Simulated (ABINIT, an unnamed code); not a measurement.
Two runs on Ca2H6Os (Fm-3m).

It takes space group Fm-3m (No. 225, cubic). The conventional cell has a = 7.230 Å, b = 7.230 Å, c = 7.230 Å, α = 90.00°, β = 90.00°, γ = 90.00°. Nearest to Ca lie 12 H at 2.56 Å. H has 1 Os at 1.71 Å and 4 H at 2.42 Å and 4 Ca at 2.56 Å nearest. Nearest to Os lie 6 H at 1.71 Å. Farther neighbours are not listed.

```
Ca H Os
1.0
     0.00000    3.61482    3.61482
     3.61482    0.00000    3.61482
     3.61482    3.61482    0.00000
Ca H Os
2 6 1
Direct
  0.25000 0.25000 0.25000
  0.75000 0.75000 0.75000
  0.76282 0.23718 0.23718
  0.23718 0.76282 0.76282
  0.23718 0.76282 0.23718
  0.76282 0.23718 0.76282
  0.23718 0.23718 0.76282
  0.76282 0.76282 0.23718
  0.00000 0.00000 0.00000
```

The cell and positions are those that the Materials Project relaxed with its own functionals (PBE, PBE+U or r2SCAN), kept fixed. Spin-orbit coupling is left out unless a run names it.

The first (ABINIT, G0W0 on PBEsol, norm-conserving files, 2×2×2 mesh, 83 bands, screening to 114.3 eV, Godby-Needs plasmon pole) moved the gap on the mesh from 2.60 eV to 3.83 eV.

**Question.** What gap does the second give (unnamed code, G0W0 on PBEsol, norm-conserving files, 2×2×2 mesh, 83 bands, screening to 114.29 eV, Godby-Needs plasmon pole)?

3.94 eV, that is +0.10 eV from the first. The unnamed code solves the quasiparticle equation, where the first program linearises it; linearised, the unnamed code gives 3.948 eV. The starting gaps are 2.604 eV and 2.618 eV, so the corrections differ by +0.087 eV. No run here separates the causes.

In the G0W0 run levels were corrected at 2 k points alone, so a gap called «on the mesh» is the least over those, and an edge elsewhere would be missed.

The 2×2×2 mesh is coarse for this cell (its supercell is 10 Å along the shortest edge). The RPA ε∞ on it, from the PBEsol start, is 4.72; such meshes misread the long-range screening, most where the gap is narrow.

Measured cost of this study's runs, whether or not they are used above (PBEsol, Ca2H6Os, 9 atoms), all on 1 thread of Intel Xeon Platinum 8559C (Emerald Rapids), shared host:

| program | run | k-mesh | cutoff | bands | empty bands | screening cutoff | frequencies | wall time |
| --- | --- | --- | --- | --- | --- | --- | --- | --- |
| unnamed code | G0W0 | 2×2×2 | 898 eV | – | 62 | 114.3 eV | plasmon pole | 4.6 s |

Each time is that of one step. Some steps read the files of earlier runs, which need not all be listed here.

[Paths, hosts, dates, memory and timing lines, banners, echoed tables and standing remarks are left out of the program output.]

[Logs are printed without paths, hosts, clocks, repeated set-up lines and the standing remarks that a program may print on its own settings, such as how far it seeks lower states.]

[Runs of the session that timed out or met a known fault of the program may be left out.]

[Hosts, paths, dates, database ids (printed as entryN), source tags and the programs' standing remarks are cut or masked in the printed files.]

[G0W0 gaps are taken among the corrected bands and points alone; a level outside them can change the order at an edge.]

[Where the unnamed code stands beside ABINIT at settings called matched, ABINIT's density can come from a denser mesh and the files from another edition; pairs whose starting gaps differed by over 0.03 eV were left out, so agreement reads better than it is.]
